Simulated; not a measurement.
# Angle-resolved view of monolayer H-MoTe2, part 3 of 3

How far below the vacuum do the levels of monolayer H-MoTe2 lie, and where along the normal do they sit? Spin–orbit coupling is left out of the bands unless a step names it.

From the literature, measured:
- Band energy, valence band maximum at K minus valence band top at Gamma: 0.615 eV (ARPES (He I, 21.2 eV); pristine exfoliated monolayer, measured at 30-40 K). “Direct Measurement of the Electronic Structure and band gap nature of atomic-layer-thick 2H-MoTe2”, 2020, arxiv:2001.05894.

DFT, LDA, plane-wave PAW, default files, scalar-relativistic.

So far, gap on the k-mesh (eV): step 2 (the crystal that the slab is cut from) 1.02.

### 4. Bands by layer (continued)

The broadened DOS, unweighted empty DOS by E, zero at the valence-band maximum; read off at these points:

```
E (eV)  broadened DOS, unweighted empty DOS (states/eV/cell)
 -0.93                                                     0
 -0.73                                                     0
 -0.53                                                     0
 -0.33                                                     0
 -0.03                                                     0
  0.17                                                9.8e-5
  0.37                                               0.00181
  0.57                                                0.0185
  0.77                                                 0.114
  0.97                                                 0.474
  1.17                                                  1.40
  1.47                                                  3.49
  1.67                                                  4.03
  1.87                                                  3.66
  2.07                                                  3.41
  2.27                                                  3.34
  2.47                                                  2.70
  2.67                                                  1.96
  2.87                                                  1.56
  3.17                                                  1.58
  3.37                                                  2.15
  3.57                                                  2.81
  3.67                                                  2.91
  3.77                                                  2.75
  3.97                                                  1.87
  4.17                                                  1.12
  4.37                                                 0.886
  4.67                                                  1.01
  4.87                                                  1.40
  5.07                                                  1.76
  5.27                                                  1.78
```

Recipe: projected DOS times atomic cross section and asymmetry factor (unpolarised light, 90° from the beam), occupied states only, Fermi edge at 20 K, a Lorentzian width of 0.1 eV growing by 0.05 eV per eV of binding energy, and a resolution of 0.45 eV. Each atom is damped by exp[−depth/(λ cos θ)], θ = 45° from the normal, λ from the universal curve. Curves are cut 10 eV under the photon energy, above any shell that the free atom's threshold puts out of reach, or at the lower edge of the window: 11.2 eV at 21.2 eV, 14.4 eV at 60 eV, 14.4 eV at 150 eV, 14.4 eV at 1486.7 eV and 14.4 eV at 8047.8 eV. A star in tables and legends marks shells that hold the states left over by the projection (1.1 % of the filled ones), a stand-in for orbitals that the files don't project on. Matrix elements of the solid and inelastic losses aren't modelled, nor non-dipole terms, which matter above 3 keV.

How the area divides among the shells (%):

| shell | 21.2 eV | 60 eV | 150 eV | 1486.7 eV | 8047.8 eV |
| --- | --- | --- | --- | --- | --- |
| Te 5s | 0.2 | 13.5 | 27.2 | 25.1 | 50.0 |
| Te 5p | 35.9 | 18.1 | 22.4 | 40.0 | 43.5 |
| Mo 5s | 0.0 | 0.7 | 1.2 | 1.0 | 1.8 |
| Mo 4d | 63.8 | 66.8 | 49.0 | 33.5 | 4.5 |

Regions along c: top from 10.6 to 15.1 Å, middle from 8.4 to 10.2 Å.

States with weight above 0.08 nearest the zero at K of the zone, within the window kept, -5.3 to 4.3 eV (levels that the program groups as degenerate share a row):

| E (eV) | weight, total | weight, top | weight, middle |
| --- | --- | --- | --- |
| -4.28 | 1.00 | 0.30 | 0.16 |
| -3.75 | 1.00 | 0.27 | 0.27 |
| -2.90 | 1.00 | 0.24 | 0.47 |
| -2.78 | 1.00 | 0.38 | 0.07 |
| -1.54 | 1.00 | 0.24 | 0.40 |
| 0.00 | 1.00 | 0.08 | 0.80 |
| 1.00 | 1.00 | 0.03 | 0.84 |
| 2.12 | 1.00 | 0.23 | 0.50 |
| 2.60 | 1.00 | 0.09 | 0.75 |
| 4.19 | 1.00 | 0.14 | 0.57 |

States with weight above 0.08 nearest the zero at Γ of the zone, within the window kept, -5.3 to 4.3 eV (levels that the program groups as degenerate share a row):

```
E (eV)  weight, total  weight, top  weight, middle
 -4.92           1.00         0.22            0.50
 -1.80           2.00         0.14            1.50
 -1.46           1.00         0.32            0.19
 -0.95           2.00         0.20            1.23
 -0.26           1.00         0.16            0.48
  3.12           2.00         0.60            0.50
  3.46           2.00         0.63            0.54
```

States with weight above 0.08 nearest the zero at M of the zone, within the window kept, -5.3 to 4.3 eV (levels that the program groups as degenerate share a row):

```
E (eV)  weight, total  weight, top  weight, middle
 -3.31           1.00         0.21            0.51
 -2.36           1.00         0.16            0.47
 -1.41           1.00         0.28            0.33
 -0.66           1.00         0.14            0.59
 -0.38           1.00         0.28            0.27
  1.39           1.00         0.06            0.84
  1.75           1.00         0.06            0.81
  3.45           1.00         0.20            0.46
  3.88           1.00         0.27            0.41
  4.05           1.00         0.27            0.37
```

The largest force component on a free atom is 0.129 eV/Å. The relaxation held a dispersion term that this run leaves out, so the two needn't agree; the term doesn't enter the levels.

### 5. Outcome

```yaml
ionisation_potential: 5.27 eV
electron_affinity_kohn_sham: 4.27 eV
```

What this shows: The valence top of monolayer H-MoTe2 lies 5.27 eV below the vacuum and the lowest empty level 4.27 eV. The gap on the path is direct at K. At 21.2 eV the valence spectrum has its highest listed peaks within 10.8 eV at 0.5 eV (Mo 4d), 1.3 eV (Mo 4d), 2.5 eV (Mo 4d), 3.2 eV (Mo 4d) and 4.4 eV (Mo 4d). At 1486.7 eV the valence spectrum has its highest listed peaks within 13 eV at 0.6 eV (Mo 4d), 1.3 eV (Te 5p), 2.6 eV (Te 5p), 3.2 eV (Te 5p) and 4.4 eV (Te 5p). The shell named is the one with most of the intensity, cross sections included, not always the one with most states there. In the main run, from 1486.7 eV towards hard X-rays the Te 5s share grows by 25 points, as its cross section falls more slowly with photon energy than those of the shells it gains on. No difference from the measured values is worked out, since they weren't matched one to one with these outputs. The in-plane lattice is the parent's, not this functional's own, and band edges are sensitive to such strain. Spin–orbit coupling is left out, which matters for the heavy atoms here. The affinity uses the Kohn–Sham gap, which is too small, so the true affinity is lower and the true ionisation potential usually higher.

What the underlying runs cost (Te2Mo, cutoff 420 eV), all on 2 threads of Arm Neoverse V2, shared host:

| run | level | atoms | k-mesh | dense mesh | wall time |
| --- | --- | --- | --- | --- | --- |
| SCF, fields at the nuclei and DOS | LDA | 6 | 12×12×2 | 12×12×2 | 32 s |
| relaxation of atoms | LDA+D3(BJ) | 3 | 6×6×1 | – | 6 s |
| SCF, states at listed k-points, fields at the nuclei and DOS | LDA | 3 | 12×12×1 | – | 18 s |

[Logs are printed without paths, hosts, clocks, repeated set-up lines and the standing remarks that a program may print on its own settings, such as how far it seeks lower states.]

[Hosts, paths, dates, database ids (printed as entryN), source tags and the programs' standing remarks are cut or masked in the printed files.]

[Maps of the electrostatic potential energy from the program leave out the sawtooth potential of an applied field or a dipole correction, so their vacuum need not be flat; work functions include it.]
